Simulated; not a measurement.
# The ZnS/ZnSe superlattice along [001]: levels across the interface, part 3 of 3

Aim: core levels and layer-resolved states across the ZnS/ZnSe superlattice along [001].

DFT, LDA, plane-wave PAW, default files, scalar-relativistic.

So far: The structure; Relaxation; Layer-resolved bands, DOS and potential.

## 3. Layer-resolved bands, DOS and potential (continued)

Window up to 5.4 eV. Shell moments, by row:

```
element  shell  occupied states an atom  centre of occupied part (eV)  rms width of occupied part (eV)  centre up to the window's top (eV)  rms width up to the window's top (eV)
     Zn     4s                   0.7686                        -7.191                            3.834                              -1.377                                  6.206
     Zn     3d                    9.974                        -6.498                            1.073                              -6.487                                  1.126
      S     3s                    1.847                           -12                            2.544                              -11.01                                  4.541
      S     3p                    5.208                        -3.355                            1.913                               -2.74                                  2.764
     Se     4s                    1.878                        -12.09                            2.468                               -11.3                                  4.194
     Se     4p                     5.16                        -2.913                            1.921                              -2.321                                  2.686
     Zn    4p*                    0.204                        -2.711                            1.558                               3.425                                  2.427
```

Shapes are the site's partial DOS without matrix elements, which overweights lines from ligand s bands. Emission peaks, by row:

```csv
line,energy (eV),height (%)
Zn L-alpha,-6.68,100
S K-beta,-6.88,38.83
S K-beta,-5.13,44.42
S K-beta,-2.28,100
"S K-beta, E along x",-6.88,40
"S K-beta, E along x",-5.18,45.02
"S K-beta, E along x",-2.28,100.9
"S K-beta, E along y",-6.88,40
"S K-beta, E along y",-5.18,45.02
"S K-beta, E along y",-2.28,100.9
"S K-beta, E along z",-6.83,36.53
"S K-beta, E along z",-5.08,43.34
"S K-beta, E along z",-2.23,98.25
"S L2,3",-12.73,100
Se K-beta valence,-1.98,100
"Se K-beta valence, E along x",-1.93,99.92
"Se K-beta valence, E along y",-1.93,99.92
"Se K-beta valence, E along z",-2.03,100.3
Se L3-N1,-12.78,100
```

The spectra weight each projected shell by its atomic cross section (Dirac–Hartree–Slater) and angular factor, for linear light with the analyser at 0° from the polarisation. Broadening, on top of any smearing of the DOS itself: a Gaussian of 0.1 eV and a Lorentzian of 0.05 eV plus 0 times the binding energy (full widths), Fermi edge at 300 K. Curves are cut 10 eV under the photon energy, above any shell that the free atom's threshold puts out of reach, or at the lower edge of the window: 11.2 eV at 21.2 eV, 15.6 eV at 150 eV, 15.6 eV at 1486.7 eV and 15.6 eV at 5414.7 eV. A star in tables and legends marks shells that hold the states left over by the projection (1.1 % of the filled ones), a stand-in for orbitals that the files don't project on. Dipole terms alone, which is rough above 3 keV; no background, satellites or final-state effects.

Share of each shell in the spectrum's area (%), by photon energy:

| shell | 21.2 eV | 150 eV | 1486.7 eV | 5414.7 eV |
| --- | --- | --- | --- | --- |
| Zn 4s | 0.1 | 0.4 | 2.6 | 9.2 |
| Zn 3d | 14.7 | 91.0 | 63.2 | 17.8 |
| S 3s | 0.0 | 1.8 | 7.8 | 17.4 |
| S 3p | 29.7 | 4.7 | 4.0 | 2.1 |
| Se 4s | 0.0 | 1.1 | 8.8 | 33.0 |
| Se 4p | 55.3 | 1.1 | 13.4 | 20.3 |

Regions along c: ZnS middle from 2.6 to 6.5 Å, ZnSe middle from 13.4 to 17.4 Å.

The largest force component on a free atom is 0.001 eV/Å, so the atoms are at rest for these settings too.

## 4. An end member: ZnS

System of this step: ZnS. Symmetry: I-4m2, No. 119, tetragonal system. The conventional cell has a = 3.821 Å, b = 3.821 Å, c = 5.162 Å, α = 90.00°, β = 90.00°, γ = 90.00°. Zn has 4 S at 2.31 Å nearest. S has 4 Zn at 2.31 Å nearest. Farther neighbours and most contacts between anions are not listed.

The pure end member fixes one end of the scale.

File input.yaml:

```yaml
crystal:
  lattice:
    - [3.8212050455, 0.0, 0.0]
    - [0.0, 3.8212050455, 0.0]
    - [0.0, 0.0, 5.1616523017]
  atoms:
    - { symbol: Zn, position: [0.0, 0.0, 0.0] }
    - { symbol: S, position: [0.5, 0.0, 0.25] }
    - { symbol: Zn, position: [0.5, 0.5, 0.5] }
    - { symbol: S, position: [0.0, 0.5, 0.75] }
kpoints:
  mp_grid: { grid: [8, 8, 6] }
scf:
  occupations: { method: fermi_dirac, width: 0.02 }
  n_extra_bands: 8
hamiltonian:
  xc: lda
  pseudopotentials: { kind: paw }
output:
  forces: true
  stress: true
  write_potential: true
  volumetric_format: []
  dos:
    projected: true
    de: 0.05
    e_range: [-30, 12]
    nscf_kmesh: { grid: [12, 12, 10] }
```

On the command line:

```bash
$ dft run input.yaml --threads 3 --pin off --max-ram 8192MiB --backend cpu --events-out ev --progress --plain --runs-dir out
```

Numbers of over 12 decimals in the logs are rounded to 6 here.

The program printed:

```text
[...]
Crystal: 4 atoms, lattice volume = 75.368 Å³
Basis set: ecut = 420 eV, 1497 PW (Γ)
Bands: 26, of which v1, the nominal top of the filled ones, is band 18 counted from 1 (17 counted from 0)
Symmetry: 16 space group operations
[...]
k-points: 60 of 384 (time reversal used)
[...]
SCF iter   1: F=—  HF=-8234.872357 eV  |F-HF|=—  |Δ(HF+E_count)|=         —  Δρ=7.13e-3  dr2=3.48e-2  ethr=1.77e-3  ⟨swp⟩=6.7  Hψ=7868  notcnv=0  defer=2
[...]
SCF iter   7: F=-8234.860285 eV  HF=-8234.860285 eV  |F-HF|=7.55e-9  |Δ(HF+E_count)|=   2.63e-7  Δρ=5.34e-6  dr2=2.64e-8  ethr=2.78e-10  ⟨swp⟩=10.1  Hψ=11212  notcnv=0
SCF 1 converged in 7 iterations: F = -8234.860285 eV  dr2 = 2.64e-8
[...]
SCF converged after 7 iterations
Free energy (F): -8234.860285 eV
[...]
Internal energy: -8234.860285 eV  (E = F + TS)
E sigma→0 (E₀):  -8234.860285 eV
Fermi energy:    7.195621 eV
[...]
--- Stress (GPa, compression-positive) ---
       -1.901139       0.000000       0.000000
        0.000000      -1.901139      -0.000000
        0.000000      -0.000000       0.031683
  P = ⅓ Tr σ = -1.2569 GPa (-12.569 kbar)
--- Band table (eV; the first three rows and the last of 60) ---
  k-point 0: bands = [... 14 lower, 3.5356, 6.0635, 6.0635, 6.2188, 8.1725, 9.0481, 9.6847, 12.3161, ... 4 higher]
  k-point 1: bands = [... 14 lower, 3.6784, 5.5836, 5.8394, 5.8394, 8.8851, 9.1840, 9.8690, 11.9064, ... 4 higher]
  k-point 2: bands = [... 14 lower, 4.0760, 4.5549, 5.2945, 5.2945, 9.5842, 10.0095, 10.3327, 11.0578, ... 4 higher]
  k-point 59: bands = [... 14 lower, 3.0553, 3.0553, 3.2001, 3.2001, 11.8432, 11.8432, 12.4151, 12.4151, ... 4 higher]
```

Elapsed: 13 s, on 3 threads of Intel Xeon at 2.80GHz (Skylake/Cascade Lake), shared host; peak memory 0.46 GiB; 33 s of CPU time.

Numbers from this step:

* free energy: -8234.8603 eV
* Fermi energy: 7.196 eV
* symmetry operations: 16
* pressure: -1.257 GPa
* gap on the k-mesh: 1.954 eV
* share of occupied states in no projected shell: 0.0114 of the occupied states in the window

Maxima picked by a test of local sharpness, so broad peaks and shoulders can be missing; peaks within 0.45 eV of a curve's cut are left out. Valence peaks, by row:

```csv
photon energy (eV),binding energy (eV),height (% of the maximum within 13 eV),main shell,its share (%)
21.2,6.423,100,Zn 3d,82.61
21.2,5.023,30.46,S 3p,68.59
21.2,1.873,53.09,S 3p,94.76
40.8,12.42,4.644,S 3s,74.02
40.8,6.373,100,Zn 3d,98.49
150,6.373,100,Zn 3d,98.9
1487,12.42,12.62,S 3s,87.06
1487,6.373,100,Zn 3d,97.43
5415,12.47,67.26,S 3s,91.44
5415,6.373,100,Zn 3d,90.38
5415,5.023,28.46,Zn 4s,38.04
```

From the valence-band maximum. Planar mean, electrostatic potential against z:

z (Å), planar mean, electrostatic potential (eV) and a bar from the least value:
```
     0.00      -3.27 
     0.29      -2.79 ###############
     0.43      -2.40 ##########################
     0.72      -2.44 #########################
     1.00      -2.87 ############
     1.15      -3.05 #######
     1.43      -3.05 #######
     1.72      -2.66 ###################
     1.86      -2.44 #########################
     2.15      -2.40 ##########################
     2.44      -3.14 ####
     2.58      -3.27 
     2.87      -2.79 ###############
     3.15      -2.28 ##############################
     3.30      -2.44 #########################
     3.58      -2.87 ############
     3.87      -3.09 #####
     4.01      -3.05 #######
     4.30      -2.66 ###################
     4.59      -2.28 ##############################
     4.73      -2.40 ##########################
     5.02      -3.14 ####
```

The spectra weight each projected shell by its atomic cross section (Dirac–Hartree–Slater) and angular factor, for unpolarised light with the analyser at 54.7° from the beam. Broadening, on top of any smearing of the DOS itself: a Gaussian of 0.45 eV and a Lorentzian of 0.1 eV plus 0.08 times the binding energy (full widths), Fermi edge at 77 K. Curves are cut 10 eV under the photon energy, above any shell that the free atom's threshold puts out of reach, or at the lower edge of the window: 11.2 eV at 21.2 eV, 15.1 eV at 40.8 eV, 15.1 eV at 150 eV, 15.1 eV at 1486.7 eV and 15.1 eV at 5414.7 eV. Dipole terms alone, which is rough above 3 keV; no background, satellites or final-state effects.

Share of each shell in the spectrum's area (%), by photon energy:

```csv
shell,21.2 eV,40.8 eV,150 eV,1486.7 eV,5414.7 eV
Zn 4s,0.1,0.4,0.2,2.1,10.5
Zn 3d,40.8,87.0,91.0,76.0,40.2
S 3s,0.0,4.4,2.2,12.5,39.8
S 3p,58.9,8.2,6.6,9.2,9.2
```

Cross sections used, in Mb an electron:

```
shell  21.2 eV  40.8 eV  150 eV  1486.7 eV  5414.7 eV
Zn 4s    0.018    0.047   0.016     4.0e-4     2.8e-5
Zn 3d     0.39     0.76    0.51     0.0011     8.0e-6
 S 3s        -     0.21   0.067     9.8e-4     4.3e-5
 S 3p      1.1     0.14   0.071     2.5e-4     3.5e-6
```

## 5. An end member: ZnSe

System of this step: ZnSe. The structure is tetragonal, space group I-4m2 (No. 119). Conventional cell: a = 3.821 Å, b = 3.821 Å, c = 5.760 Å, α = 90.00°, β = 90.00°, γ = 90.00°. Nearest to Zn lie 4 Se at 2.39 Å. Nearest to Se lie 4 Zn at 2.39 Å. Farther neighbours and most contacts between anions are not listed.

The pure end member fixes one end of the scale.

input.yaml, the sections that differ from step 4:

```yaml
crystal:
  lattice:
    - [3.8212050455, 0.0, 0.0]
    - [0.0, 3.8212050455, 0.0]
    - [0.0, 0.0, 5.7598572244]
  atoms:
    - { symbol: Zn, position: [0.0, 0.0, 0.0] }
    - { symbol: Se, position: [0.5, 0.0, 0.25] }
    - { symbol: Zn, position: [0.5, 0.5, 0.5] }
    - { symbol: Se, position: [0.0, 0.5, 0.75] }
output:
  forces: true
  stress: true
  write_potential: true
  volumetric_format: []
  dos:
    projected: true
    de: 0.05
    e_range: [-30, 12]
    nscf_kmesh: { grid: [12, 12, 8] }
# kpoints, scf, hamiltonian: as in step 4
```

The program printed:

```text
[...]
Crystal: 4 atoms, lattice volume = 84.103 Å³
Basis set: ecut = 420 eV, 1627 PW (Γ)
Bands: 36, of which v1, the nominal top of the filled ones, is band 28 counted from 1 (27 counted from 0)
Symmetry: 16 space group operations
[...]
k-points: 60 of 384 (time reversal used)
[...]
SCF iter   1: F=—  HF=-17261.663633 eV  |F-HF|=—  |Δ(HF+E_count)|=         —  Δρ=5.30e-3  dr2=1.23e-2  ethr=1.77e-3  ⟨swp⟩=6.4  Hψ=9578  notcnv=0
[...]
SCF iter   7: F=-17261.659173 eV  HF=-17261.659173 eV  |F-HF|=8.64e-8  |Δ(HF+E_count)|=   1.45e-7  Δρ=7.85e-6  dr2=5.50e-8  ethr=1.79e-10  ⟨swp⟩=13.3  Hψ=19709  notcnv=0
SCF 1 converged in 7 iterations: F = -17261.659173 eV  dr2 = 5.50e-8
  Residual-converged pass: ⟨swp⟩=1.0  Hψ=2400  notcnv=0  max |occ|·‖R‖ = 7.1e-9 eV (tolerance 1.0e-8 eV)  dr2=5.50e-8  dr2_onsite=8.86e-8  max |Δocc| = 2.4e-26
[...]
SCF converged after 7 iterations
Free energy (F): -17261.659173 eV
[...]
Internal energy: -17261.659173 eV  (E = F + TS)
E sigma→0 (E₀):  -17261.659173 eV
Fermi energy:    8.308592 eV
[...]
--- Stress (GPa, compression-positive) ---
        2.767409       0.000000       0.000000
        0.000000       2.767409      -0.000000
        0.000000      -0.000000       0.008022
  P = ⅓ Tr σ = 1.8476 GPa (18.476 kbar)
--- Band table (eV; the first three rows and the last of 60) ---
  k-point 0: bands = [... 24 lower, 5.3479, 7.3872, 7.6752, 7.6752, 8.9230, 10.4579, 11.3142, 13.2944, ... 4 higher]
  k-point 1: bands = [... 24 lower, 5.4694, 6.6006, 7.4517, 7.4517, 9.7508, 10.5755, 11.4207, 12.9536, ... 4 higher]
  k-point 2: bands = [... 24 lower, 5.8146, 5.8146, 6.9260, 6.9260, 10.9177, 10.9392, 11.6793, 12.2455, ... 4 higher]
  k-point 59: bands = [... 24 lower, 4.4122, 4.4122, 4.5517, 4.5517, 12.6312, 12.6312, 13.0012, 13.0012, ... 4 higher]
```

The job ended after 15 s (3 threads; peak memory 0.52 GiB; 41 s of CPU time).

Numbers from this step:

```
free energy                                    : -17261.6592 eV
Fermi energy                                   : 8.309 eV
pressure                                       : 1.848 GPa
gap on the k-mesh                              : 1.248 eV
share of occupied states in no projected shell : 0.0113 of the occupied states in the window
```

This run's widths, added to any smearing of the DOS itself: Gaussian 0.45 eV, Lorentzian 0.1 eV plus 0.03 an eV of depth. The intensity by binding energy, zero at the valence-band maximum; values in % of the maximum within 13 eV:

| binding energy (eV) | 21.2 eV | 40.8 eV | 60 eV | 1486.7 eV | 5950 eV |
| --- | --- | --- | --- | --- | --- |
| -1.0 | 1.07 | 0.176 | 0.107 | 0.233 | 0.335 |
| -0.5 | 1.80 | 0.251 | 0.133 | 0.342 | 0.509 |
| 0.0 | 7.89 | 0.793 | 0.265 | 1.15 | 1.85 |
| 0.5 | 34.9 | 3.14 | 0.792 | 4.69 | 7.81 |
| 1.0 | 73.1 | 6.44 | 1.50 | 9.71 | 16.4 |
| 1.5 | 93.9 | 8.26 | 1.91 | 12.5 | 21.4 |
| 2.0 | 99.7 | 8.82 | 2.07 | 13.4 | 23.4 |
| 2.5 | 92.9 | 8.36 | 2.05 | 12.7 | 22.4 |
| 3.0 | 75.3 | 7.11 | 1.99 | 10.8 | 19.4 |
| 3.5 | 48.3 | 5.07 | 1.78 | 7.66 | 13.9 |
| 4.0 | 22.7 | 3.29 | 1.72 | 4.89 | 9.48 |
| 4.5 | 28.3 | 4.55 | 2.58 | 6.67 | 12.9 |
| 5.0 | 51.5 | 7.94 | 4.29 | 11.6 | 22.6 |
| 5.5 | 39.5 | 7.91 | 5.25 | 10.5 | 16.6 |
| 6.0 | 17.1 | 15.3 | 14.8 | 15.8 | 9.22 |
| 6.5 | 53.7 | 76.2 | 76.7 | 76.2 | 30.4 |
| 7.0 | 75.1 | 81.2 | 80.5 | 81.6 | 33.6 |
| 7.5 | 15.5 | 15.3 | 15.1 | 15.5 | 7.04 |
| 8.0 | 3.97 | 3.90 | 3.83 | 4.01 | 2.18 |
| 8.5 | 1.97 | 1.86 | 1.81 | 1.97 | 1.39 |
| 9.0 | 1.23 | 1.12 | 1.08 | 1.24 | 1.20 |
| 9.5 | 0.859 | 0.763 | 0.731 | 0.919 | 1.23 |
| 10.0 | 0.642 | 0.576 | 0.543 | 0.778 | 1.45 |
| 10.5 | 0.502 | 0.478 | 0.442 | 0.763 | 1.93 |
| 11.0 | 0.406 | 0.449 | 0.403 | 0.895 | 2.90 |
| 11.5 | - | 0.518 | 0.445 | 1.34 | 5.22 |
| 12.0 | - | 0.909 | 0.743 | 2.99 | 13.1 |
| 12.5 | - | 3.15 | 2.49 | 11.9 | 54.7 |
| 13.0 | - | 5.48 | 4.26 | 21.0 | 97.9 |
| 13.5 | - | 2.80 | 2.14 | 10.6 | 49.5 |
| 14.0 | - | 1.00 | 0.770 | 3.64 | 16.7 |
| 14.5 | - | 0.404 | 0.322 | 1.32 | 5.81 |
| 15.0 | - | 0.239 | 0.196 | 0.704 | 2.96 |

From the valence-band maximum. The planar mean, electrostatic potential by z:

| z (Å) | planar mean, electrostatic potential (eV) |
| --- | --- |
| 0.00 | -3.64 |
| 0.14 | -3.48 |
| 0.29 | -3.05 |
| 0.43 | -2.53 |
| 0.58 | -2.22 |
| 0.72 | -2.06 |
| 0.86 | -1.81 |
| 1.01 | -1.62 |
| 1.15 | -1.55 |
| 1.30 | -1.48 |
| 1.58 | -1.48 |
| 1.73 | -1.55 |
| 1.87 | -1.62 |
| 2.02 | -1.81 |
| 2.16 | -2.06 |
| 2.30 | -2.22 |
| 2.45 | -2.53 |
| 2.59 | -3.05 |
| 2.74 | -3.48 |
| 2.88 | -3.64 |
| 3.02 | -3.48 |
| 3.17 | -3.05 |
| 3.31 | -2.53 |
| 3.46 | -2.22 |
| 3.60 | -2.06 |
| 3.74 | -1.81 |
| 3.89 | -1.62 |
| 4.03 | -1.55 |
| 4.32 | -1.45 |
| 4.46 | -1.48 |
| 4.61 | -1.55 |
| 4.75 | -1.62 |
| 4.90 | -1.81 |
| 5.04 | -2.06 |
| 5.18 | -2.22 |
| 5.33 | -2.53 |
| 5.47 | -3.05 |
| 5.62 | -3.48 |

The spectra weight each projected shell by its atomic cross section (Dirac–Hartree–Slater) and angular factor, for linear light with the analyser at 0° from the polarisation. Broadening, on top of any smearing of the DOS itself: a Gaussian of 0.45 eV and a Lorentzian of 0.1 eV plus 0.03 times the binding energy (full widths), Fermi edge at 77 K. Curves are cut 10 eV under the photon energy, above any shell that the free atom's threshold puts out of reach, or at the lower edge of the window: 11.2 eV at 21.2 eV, 15.4 eV at 40.8 eV, 15.4 eV at 60 eV, 15.4 eV at 1486.7 eV and 15.4 eV at 5950 eV. Dipole terms alone, which is rough above 3 keV; no background, satellites or final-state effects.

Share of each shell in the spectrum's area (%), by photon energy:

```csv
shell,21.2 eV,40.8 eV,60 eV,1486.7 eV,5950 eV
Zn 4s,0.1,1.2,0.8,2.4,7.3
Zn 3d,11.7,74.6,92.9,57.3,11.5
Se 4s,0.0,4.6,4.3,15.9,51.7
Se 4p,88.0,19.5,2.0,24.2,29.4
```

Cross sections used, in Mb an electron:

```
shell  21.2 eV  40.8 eV  60 eV  1486.7 eV  5950 eV
Zn 4s    0.018    0.047  0.040     4.0e-4   2.2e-5
Zn 3d     0.39     0.76   0.93     0.0011   5.4e-6
Se 4s        -    0.075  0.091     0.0011   6.6e-5
Se 4p      2.0     0.14  0.044     6.9e-4   1.9e-5
```

## 6. Summary of results

| Item | Value |
| --- | --- |
| valence top of ZnSe above that of ZnS | +0.48 eV (mean potential over one period in the middle of each side, tied to the strained bulks) |
| gaps of the strained bulks | ZnS 1.95 eV, ZnSe 1.25 eV |

What this shows: The valence top of ZnSe above that of ZnS comes to +0.48 eV. Step by step: the mean potential in the middle of the ZnS side and of the ZnSe side, each less its bulk's mean potential counted from that bulk's valence top, puts the two valence tops at -0.32 and +0.16 eV on the superlattice's scale. A full set of core levels wasn't obtained in this session. At 21.2 eV the valence spectrum has its highest listed peaks within 10.8 eV at 1.1 eV (Se 4p), 1.5 eV (Se 4p), 2.2 eV (Se 4p), 2.7 eV (Se 4p) and 6.8 eV (mixed, Zn 3d leading). At 1486.7 eV the valence spectrum has its highest listed peaks within 13 eV at 6.5 eV (Zn 3d), 6.8 eV (Zn 3d) and 12.6 eV (mixed, Se 4s leading). The shell named is the one with most of the intensity, cross sections included, not always the one with most states there. In the main run, from 1486.7 eV towards hard X-rays the Se 4s share grows by 24 points, as its cross section falls more slowly with photon energy than those of the shells it gains on. Semilocal functionals put filled localised shells such as Zn 3d too near the top of the filled states. The offset carries the semilocal error of both valence tops and lacks spin–orbit coupling, and each side is only a few planes thick. Semilocal gaps are too small as a rule.

[Logs are printed without paths, hosts, clocks, repeated set-up lines and the standing remarks that a program may print on its own settings, such as how far it seeks lower states.]

[Hosts, paths, dates, database ids (printed as entryN), source tags and the programs' standing remarks are cut or masked in the printed files.]

[Maps of the electrostatic potential energy from the program leave out the sawtooth potential of an applied field or a dipole correction, so their vacuum need not be flat; work functions include it.]
